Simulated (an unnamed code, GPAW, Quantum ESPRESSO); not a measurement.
## The (100) face of bcc Li (6-atom slab): surface electronic structure

Aim: the bands that angle-resolved photoemission would see on the (100) face of bcc Li (6-atom slab), and the vacuum level.

Program: unnamed code, Quantum ESPRESSO 7.5 and GPAW 26.7.0. Level of theory: DFT, PBEsol, plane-wave PAW, default files, scalar-relativistic, in the first sound run; inputs show where later runs differ. Results are calculated unless marked as measured.

## (1) Starting point

Symmetry: Im-3m, No. 229, cubic system. Conventional cell: a = 3.509 Å, b = 3.509 Å, c = 3.509 Å, α = 90.00°, β = 90.00°, γ = 90.00°. Nearest to Li lie 8 Li at 3.04 Å.

## (2) The crystal that the slab is cut from

The crystal itself, as given and without relaxation, is the reference for what the surface changes.

File input.yaml:

```yaml
crystal:
  lattice:
    - [-1.75465, 1.75465, 1.75465]
    - [1.75465, -1.75465, 1.75465]
    - [1.75465, 1.75465, -1.75465]
  atoms:
    - { symbol: Li, position: [0.0, 0.0, 0.0] }
kpoints:
  mp_grid: { grid: [16, 16, 16] }
scf:
  occupations: { method: fermi_dirac, width: 0.05 }
  n_extra_bands: 12
hamiltonian:
  xc: pbesol
  pseudopotentials: { kind: paw }
output:
  forces: true
  stress: true
  efg: { contact_densities: true }
  dos:
    projected: true
    de: 0.05
    e_range: [-30, 12]
    nscf_kmesh: { grid: [22, 22, 22] }
```

On the command line:

```sh
dft run input.yaml --threads 8 --pin off --max-ram 14336MiB --backend cpu --events-out ev --progress --plain --runs-dir out
```

Numbers of over 12 decimals in the logs are rounded to 6 here.

Output:

```text
scf.n_extra_bands = 12 over 2 filled bands (N_el = 3.0): the run solves 14 bands
Engine: dft, x86_64-unknown-linux-gnu
Pseudopotentials: kind: paw
Pseudopotential: Li, paw, valence charge 3, recommended cutoff 420 eV (normal), Li.paw
Functional definition: PBEsol
  exchange = pbesol_x
  correlation = pbesol_c
Crystal: 1 atoms, lattice volume = 21.609 Å³
Basis set: ecut = 420 eV, 429 PW (Γ), exchange–correlation on 48×48×48 points (8 copies of the dense FFT grid, shifted against one another)
Bands: 14, of which v1, the nominal top of the filled ones, is band 2 counted from 1 (1 counted from 0)
Symmetry: 48 space group operations
Space group: Im-3m (ITA 229), of the structure as read, at distance tolerance 2.8e-5 Å
k-points: 145 of 4096
Non-local potential: Li, projectors of the file, l = 0: 3, l = 1: 2, l = 2: 1
PAW form: soft (Blöchl's): semilocal exchange-correlation on the pseudo side does not see the compensation charge
PAW one-centre angular grid: Li, 110 points (default); XC on 64 Gauss nodes
Initial density: superposition of atomic densities (neutral atoms: chi_scale 0, normalization atom), corrected by the library's trained network
Initial wavefunctions: pseudopotential atomic-orbital guess
Functional: x = pbesol(κ = 0.804, μ = 0.123457), c = pbesol(β = 0.046)
SCF iter   1: F=—  HF=-202.996991 eV  |F-HF|=—  |Δ(HF+E_count)|=         —  Δρ=1.40e-3  dr2=1.27e-4  ethr=1.77e-3  ⟨swp⟩=4.5  Hψ=9878  notcnv=0  defer=413
preconditioner: auto → none  [metal: Δε(μ)=0.036 eV  Ē_g=21.195 eV  σ=0.050 eV  W_gap=0.18  n_scr=0 (ndim 8)  ℏωp=8.0 eV  f_vac=0.000  D(μ)=0.55/eV (n_scr^D=0)]
SCF iter   2: F=—  HF=-202.996508 eV  |F-HF|=—  |Δ(HF+E_count)|=   4.83e-4  Δρ=5.38e-4  dr2=1.80e-5  ethr=4.23e-6  ⟨swp⟩=2.0  Hψ=3371  notcnv=0  defer=668
SCF iter   3: F=—  HF=-202.996425 eV  |F-HF|=—  |Δ(HF+E_count)|=   8.33e-5  Δρ=1.89e-5  dr2=4.56e-8  ethr=6.00e-7  ⟨swp⟩=2.0  Hψ=1391  notcnv=0  defer=668
iter 4 did not close the SCF: its close was put off for the readings that it lacked (scf_convergence_deferred on its scf_iter line)
SCF iter   4: F=-202.996425 eV  HF=-202.996425 eV  |F-HF|=7.14e-10  |Δ(HF+E_count)|=   4.23e-7  Δρ=1.63e-6  dr2=3.34e-10  ethr=1.52e-9  ⟨swp⟩=2.0  Hψ=1392  notcnv=0  defer=668
iter 5 did not close the SCF: its close was put off for the readings that it lacked (scf_convergence_deferred on its scf_iter line)
SCF iter   5: F=-202.996425 eV  HF=-202.996425 eV  |F-HF|=5.68e-14  |Δ(HF+E_count)|=  7.63e-10  Δρ=2.59e-8  dr2=4.35e-14  ethr=1.11e-11  ⟨swp⟩=2.4  Hψ=1398  notcnv=0  defer=668
SCF iter   6: F=-202.996425 eV  HF=-202.996425 eV  |F-HF|=0.00e0  |Δ(HF+E_count)|=  2.84e-14  Δρ=7.64e-10  dr2=4.52e-17  ethr=1.00e-12  ⟨swp⟩=5.2  Hψ=8732  notcnv=0
SCF 1 converged in 6 iterations: F = -202.996425 eV  dr2 = 4.52e-17
  greatest PAW one-centre occupation: 0.999 electrons in one spin orbital (limit 2), on the Li atom at site 0 (counted from 0), in its partial waves of l = 0
NSCF: frozen V_eff on 328 k-points
SCF converged after 6 iterations
Free energy (F): -202.996425 eV
Harris-Foulkes:  -202.996425 eV  (|F-HF|=0.00e0)
Internal energy: -202.992116 eV  (E = F + TS)
E sigma→0 (E₀):  -202.994270 eV
Entropy (-TS):   -0.004309 eV (-4.309 meV/atom)
Fermi energy:    0.816696 eV
--- Per-component energies (eV) ---
  E_band       = -90.946376
  E_kinetic    = 20.952148
  E_local      = -133.908361  (includes V_loc(G=0)·N_el)
  E_nonlocal   = -33.222638
  E_hartree    = 39.754239
  E_xc         = -9.785655
  E_vxc        = -12.665770  (∫ρ·V_xc dr)
  E_paw        = -19.584264  (= ΣΔE_a)
  E_vpaw       = -11.610244  (= ΣTr[D̂ρ^β])
  E_aug_tail   = 0.000010  (compensation charges beyond the density's cutoff)
  E_ewald      = -67.197595
  E_smearing   = -0.004309  (= −TS)
  E_closure    = 0.000000  (closes the sum)
  Σ components = -202.996425   (vs F -202.996425, Δ=0.00e0)
--- Forces (eV/Å), atoms counted from 1 ---
  atom   1  Li     0.00000000     0.00000000     0.00000000
  max |Σ_I F_I| component: 8.99e-33 eV/Å
--- Stress (GPa, compression-positive) ---
       -0.798606      -0.000000      -0.000000
       -0.000000      -0.798606       0.000000
       -0.000000      -0.000000      -0.798606
  P = ⅓ Tr σ = -0.7986 GPa (-7.986 kbar)
--- PAW observables at the nuclei: V_zz in 10²¹ V/m², potentials from the cell's mean, atoms counted from 1 ---
  atom   1  Li V_zz =    -0.000000   η = 0.0000   by run symmetry: forbidden
            electrostatic potential = -160.576647 V   contact ρ = 93.249284 e/Å³
--- Band table (eV; the first three rows and the last of 145) ---
  k-point 0: bands = [-45.2243, -2.6561, 14.8472, 14.8472, 14.8472, 19.3810, ... 8 higher]
  k-point 1: bands = [-45.2237, -2.5838, 14.3582, 14.4831, 14.7227, 18.2998, ... 8 higher]
  k-point 2: bands = [-45.2219, -2.3670, 12.9429, 13.7092, 14.3698, 17.2906, ... 8 higher]
  k-point 144: bands = [-45.1976, 6.1318, 6.1318, 6.1318, 8.3111, 8.3111, ... 8 higher]
```

Elapsed: 2 s, on 8 threads of INTEL XEON PLATINUM 8581C at 2.10GHz (Emerald Rapids), shared host; peak memory 0.36 GiB; 5.4 s of CPU time.

Reading the cycles: dr2 is the Hartree energy of the density residual (eV), the measure of convergence; HF is the Harris–Foulkes estimate of the energy, which meets the free energy F at convergence.

Numbers from this step:

```
free energy                                    : -202.9964 eV
energy at zero smearing                        : -202.9943 eV
smearing term TS                               : 0.004309 eV
Fermi energy                                   : 0.8167 eV
symmetry operations                            : 48
pressure                                       : -0.7986 GPa
zero of energy                                 : Fermi level
share of occupied states in no projected shell : 0.0879 of the occupied states in the window
DOS at the Fermi level                         : 0.485 states/eV/cell
```

The DOS has structure finer than the step of the table below, so its rows give means over 0.5 eV, whole bins alone (the curve runs from -4.97 to 11.9 eV). Peaks (eV: height): total 0.33: 0.603, 3.23: 0.893, 5.92: 0.707, 11.32: 1.22; Li 2s -0.38: 0.346, 3.23: 0.443, 5.92: 0.215, 8.22: 0.0814; Li 2p* 0.42: 0.323, 11.32: 1.18.

* holds the states left over by the projection beside any projected weight of its own. Table of DOS by E, zero at the Fermi level; means over each step; values in states/eV/cell:

```tsv
E (eV)	total	Li 2s	Li 2p*
-4.0	0	0	0
-3.5	0.0327	0.0327	3.8e-5
-3.0	0.151	0.150	5.5e-4
-2.5	0.219	0.217	0.00211
-2.0	0.270	0.265	0.00565
-1.5	0.316	0.302	0.0132
-1.0	0.359	0.330	0.0291
-0.5	0.409	0.344	0.0647
0.0	0.498	0.330	0.168
0.5	0.563	0.248	0.315
1.0	0.445	0.148	0.297
1.5	0.327	0.0759	0.251
2.0	0.202	0.0341	0.168
2.5	0.118	0.0163	0.102
3.0	0.413	0.157	0.255
3.5	0.681	0.259	0.422
4.0	0.528	0.117	0.411
4.5	0.454	0.0600	0.394
5.0	0.410	0.0340	0.376
5.5	0.488	0.0643	0.423
6.0	0.680	0.180	0.500
6.5	0.641	0.107	0.534
7.0	0.586	0.0583	0.528
7.5	0.539	0.0324	0.507
8.0	0.564	0.0552	0.509
8.5	0.631	0.0686	0.563
9.0	0.658	0.0441	0.614
9.5	0.682	0.0269	0.655
10.0	0.673	0.0171	0.656
10.5	0.644	0.0148	0.630
11.0	0.781	0.0208	0.760
11.5	1.03	0.0281	1.00
```

This run's widths, added to any smearing of the DOS itself: Gaussian 0.15 eV, Lorentzian 0.1 eV plus 0.08 an eV of depth. Intensity against binding energy, zero at the Fermi level; values in % of the maximum within 13 eV:

```tsv
binding energy (eV)	21.2 eV	60 eV	1486.7 eV = 5950 eV
-1.43	1.25	1.25	1.26
-1.23	1.50	1.51	1.51
-1.12	1.66	1.67	1.67
-0.93	2.08	2.09	2.09
-0.72	2.73	2.74	2.74
-0.53	3.87	3.88	3.88
-0.42	4.84	4.84	4.84
-0.23	9.74	9.68	9.65
-0.03	46.3	45.6	45.3
0.17	94.8	94.0	93.4
0.28	98.9	98.4	98.1
0.47	99.8	100.0	100.0
0.68	98.3	98.9	99.2
0.78	97.2	97.9	98.3
0.97	94.4	95.4	95.9
1.18	90.9	92.1	92.7
1.38	87.1	88.4	89.1
1.48	85.1	86.3	87.0
1.68	80.6	81.9	82.6
1.88	75.9	77.1	77.8
2.08	70.7	71.9	72.6
2.17	67.9	69.1	69.8
2.38	62.1	63.2	63.8
2.58	55.7	56.7	57.2
2.77	48.5	49.4	49.9
2.88	44.5	45.4	45.8
3.08	35.7	36.4	36.8
3.27	25.2	25.7	26.0
3.38	19.5	19.9	20.1
3.58	10.0	10.2	10.3
3.77	5.51	5.61	5.66
3.98	3.61	3.67	3.71
4.08	3.05	3.10	3.13
4.28	2.29	2.33	2.36
4.47	1.81	1.84	1.86
4.67	1.48	1.50	1.52
4.78	1.35	1.37	1.38
4.97	1.14	1.16	1.17
```

Recipe: projected DOS times atomic cross section and asymmetry factor (unpolarised light, 54.7° from the beam), occupied states only, Fermi edge at 77 K, a Lorentzian width of 0.1 eV growing by 0.08 eV per eV of binding energy, and a resolution of 0.15 eV. Curves are cut 10 eV under the photon energy, above any shell that the free atom's threshold puts out of reach, or at the lower edge of the window: 5 eV at 21.2 eV, 5 eV at 60 eV, 5 eV at 1486.7 eV and 5 eV at 5950 eV. Matrix elements of the solid and inelastic losses aren't modelled, nor non-dipole terms, which matter above 3 keV.

Share of each shell in the spectrum's area (%), by photon energy:

```tsv
shell	21.2 eV	60 eV	1486.7 eV	5950 eV
Li 2s	98.5	99.4	100.0	100.0
Li 2p*	1.5	0.6	0.0	0.0
```

Cross sections used, in Mb an electron:

```tsv
shell	21.2 eV	60 eV	1486.7 eV	5950 eV
Li 2s	0.47	0.060	1.1e-5	1.3e-7
Li 2p*	0.075	0.0036	3.3e-8	9.6e-11
```

At the Fermi level the DOS is 0.48 states/eV a cell.

## (3) Relaxing the atoms

System of this step: Li. The cell holds 6 atoms: 6 Li. Cell: a = 3.509 Å, b = 3.509 Å, c = 22.773 Å, α = 90.0°, β = 90.0°, γ = 90.0°. It derives from Li. How the cell was made: stoichiometric; both faces alike. Regions: L1, 1 atom (1 Li); L2, 1 atom (1 Li); L3, 1 atom (1 Li); mid, 1 atom (1 Li); rest, 2 atoms (2 Li). Vacuum lies along c.

Levels and vacuum steps follow bond lengths, so the atoms are relaxed first. 2 atoms are held to stand for the bulk.

File input.yaml:

```yaml
crystal:
  lattice:
    - [3.5093, 0.0, 0.0]
    - [0.0, 3.5093, 0.0]
    - [0.0, 0.0, 22.77325]
  atoms:
    - { symbol: Li, position: [1.0, 1.0, 0.692621826] }
    - { symbol: Li, position: [0.5, 0.5, 0.615573096] }
    - { symbol: Li, position: [1.0, 1.0, 0.538524365] }
    - { symbol: Li, position: [0.5, 0.5, 0.461475635] }
    - { symbol: Li, position: [1.0, 1.0, 0.384426904] }
    - { symbol: Li, position: [0.5, 0.5, 0.307378174] }
kpoints:
  mp_grid: { grid: [8, 8, 1] }
scf:
  occupations: { method: fermi_dirac, width: 0.05 }
  n_extra_bands: 8
hamiltonian:
  xc: pbesol
  pseudopotentials: { kind: paw }
output:
  forces: true
  write_potential: true
  volumetric_format: []
relax:
  f_tol: 0.03
  max_steps: 45
  constraints: [{ sites: [2, 3] }]
```

Output:

```text
[...]
Crystal: 6 atoms, lattice volume = 280.457 Å³
Basis set: ecut = 420 eV, 5489 PW (Γ), exchange–correlation on 48×48×320 points (8 copies of the dense FFT grid, shifted against one another)
Bands: 17, of which v1, the nominal top of the filled ones, is band 9 counted from 1 (8 counted from 0)
Symmetry: 16 space group operations
[...]
k-points: 15 of 64
[...]
SCF iter   1: F=—  HF=-1217.254203 eV  |F-HF|=—  |Δ(HF+E_count)|=         —  Δρ=1.28e-3  dr2=5.61e-2  ethr=1.77e-3  ⟨swp⟩=7.5  Hψ=1640  notcnv=0  defer=4
[...]
SCF iter   6: F=-1217.245886 eV  HF=-1217.245886 eV  |F-HF|=8.94e-9  |Δ(HF+E_count)|=   9.81e-8  Δρ=1.54e-6  dr2=2.83e-8  ethr=2.52e-9  ⟨swp⟩=6.2  Hψ=1168  notcnv=0
SCF 1 converged in 6 iterations: F = -1217.245886 eV  dr2 = 2.83e-8
[...]
relax step   1: F+E_penalty+E_count = -1217.24588591 eV  Δ(F+E_penalty+E_count) = +0.000e0 eV  max|allowed force component| = 5.200e-2 eV/Å  Δτ_max = 0.0000 Å  (6 SCF iters, dr2 threshold 2.25e-5 eV, accepted)
[...]
iter 1 solved again at ethr=2.56e-4 eV; its pass at ethr=3.10e-3 eV (dr2=4.60e-2 eV) is discarded
[...]
SCF iter   6: F=-1217.248283 eV  HF=-1217.248283 eV  |F-HF|=8.52e-10  |Δ(HF+E_count)|=   5.14e-8  Δρ=9.23e-7  dr2=1.01e-8  ethr=5.56e-10  ⟨swp⟩=7.1  Hψ=1006  notcnv=0
SCF 2 converged in 6 iterations: F = -1217.248283 eV  dr2 = 1.01e-8
relax step   2: F+E_penalty+E_count = -1217.24828315 eV  Δ(F+E_penalty+E_count) = -2.397e-3 eV  max|allowed force component| = 9.368e-3 eV/Å  Δτ_max = 0.0503 Å  (6 SCF iters, accepted)
NSCF: frozen V_eff on 15 k-points
the band table was solved once a step of the walk had ended and its energy, with any forces and stress, was formed, with the checks that follow a solve (2179 applications of the Hamiltonian). They found nothing against the state; the energy, forces and stress were not computed again (output.eigenvalues in the input reference)
WARN: The output density's exchange-correlation potential varies sharply where the density is thin. Do not read a vacuum level from v_tot or v_xc, or from such a field of the output density. On a cell that repeats whose density bears no net charge and no dipole along the vacuum's axis use v_es (v_loc + v_h of the components); under efield.dipole_correction with no amplitude use v_es + v_field, which holds any externa [...]
SCF converged after 6 iterations
Free energy (F): -1217.248283 eV
[...]
Internal energy: -1217.216012 eV  (E = F + TS)
E sigma→0 (E₀):  -1217.232148 eV
Entropy (-TS):   -0.032271 eV (-5.379 meV/atom)
Fermi energy:    -1.128266 eV
[...]
--- Forces (eV/Å), atoms counted from 1 ---
  atom   1  Li     0.00000000     0.00000000    -0.00936777
  atom   2  Li     0.00000000     0.00000000     0.00154899
  atom   3  Li    -0.00000000     0.00000000    -0.00989454
  atom   4  Li    -0.00000000     0.00000000     0.00989454
  atom   5  Li     0.00000000     0.00000000    -0.00154899
  atom   6  Li     0.00000000     0.00000000     0.00936777
  max |Σ_I F_I| component: 1.73e-18 eV/Å
--- Band table (eV; the first three rows and the last of 15) ---
  k-point 0: bands = [... 5 lower, -47.1805, -4.4896, -3.9185, -3.0105, -1.8656, -0.7650, 0.4210, 1.5066, ... 4 higher]
  k-point 1: bands = [... 5 lower, -47.1809, -4.3454, -3.7738, -2.8652, -1.7197, -0.6153, 0.5636, 1.6564, ... 4 higher]
  k-point 2: bands = [... 5 lower, -47.1816, -3.9110, -3.3401, -2.4358, -1.3072, -0.2471, 0.5975, 1.3159, ... 4 higher]
  k-point 14: bands = [... 5 lower, -47.1813, -0.7218, -0.7218, 0.0036, 0.0036, 1.1850, 1.1850, 1.8710, ... 4 higher]
--- Relaxed structure (2 steps of the walk, 2 accepted, 0 SCFs on fresh bases) ---
  F+E_penalty+E_count = -1217.24828315 eV   max|allowed force component| = 9.368e-3 eV/Å
  atoms:
    - { symbol: Li, position: [1.0, 1.0, 0.691903] }
    - { symbol: Li, position: [0.5, 0.5, 0.613363] }
    - { symbol: Li, position: [1.0, 1.0, 0.538524365] }
    - { symbol: Li, position: [0.5, 0.5, 0.461475635] }
    - { symbol: Li, position: [1.0, 1.0, 0.386637] }
    - { symbol: Li, position: [0.5, 0.5, 0.308097] }
```

It took 1.4 s on 8 threads; peak memory 0.65 GiB; 8.4 s of CPU time.

Relaxation path:

```tsv
step	energy less that of the first step (eV)	largest force component (eV/Å)
1	0.0000	0.0520
2	-0.0024	0.0094
```

Forces are held to the 16 operations that the run works with; a distortion that breaks them can't arise in this run.

The atoms that moved most (Å):

```tsv
atom	dx	dy	dz	length
Li2	0.000	0.000	-0.050	0.050
Li5	0.000	0.000	0.050	0.050
Li6	0.000	0.000	0.016	0.016
Li1	0.000	0.000	-0.016	0.016
```

Final coordinates:

```cif
data_structure
_symmetry_space_group_name_H-M 'P 1'
_symmetry_Int_Tables_number 1
_cell_length_a 3.5093
_cell_length_b 3.5093
_cell_length_c 22.7733
_cell_angle_alpha 90.000
_cell_angle_beta 90.000
_cell_angle_gamma 90.000
_cell_volume 280.46
loop_
_atom_site_label
_atom_site_type_symbol
_atom_site_fract_x
_atom_site_fract_y
_atom_site_fract_z
_atom_site_occupancy
Li1 Li 0.00000 0.00000 0.69190 1
Li2 Li 0.50000 0.50000 0.61336 1
Li3 Li 0.00000 0.00000 0.53852 1
Li4 Li 0.50000 0.50000 0.46148 1
Li5 Li 0.00000 0.00000 0.38664 1
Li6 Li 0.50000 0.50000 0.30810 1
```

Numbers from this step:

| Property | Result |
| --- | --- |
| free energy | -1217.2483 eV |
| energy at zero smearing | -1217.2321 eV |
| smearing term TS | 0.03227 eV |
| Fermi energy | -1.128 eV |
| symmetry operations | 16 |
| work function, upper face | 3.062 eV |
| work function, lower face | 3.062 eV |

The relaxation ends 0.4 meV an atom lower, with a largest force component of 0.0094 eV/Å on the free atoms.

[end of part 1 of 7]

[Logs are printed without paths, hosts, clocks, repeated set-up lines and the standing remarks that a program may print on its own settings, such as how far it seeks lower states.]

[Hosts, paths, dates, database ids (printed as entryN), source tags and the programs' standing remarks are cut or masked in the printed files.]

[Maps of the electrostatic potential energy from the unnamed code leave out the sawtooth potential of an applied field or a dipole correction, so their vacuum need not be flat; work functions include it.]
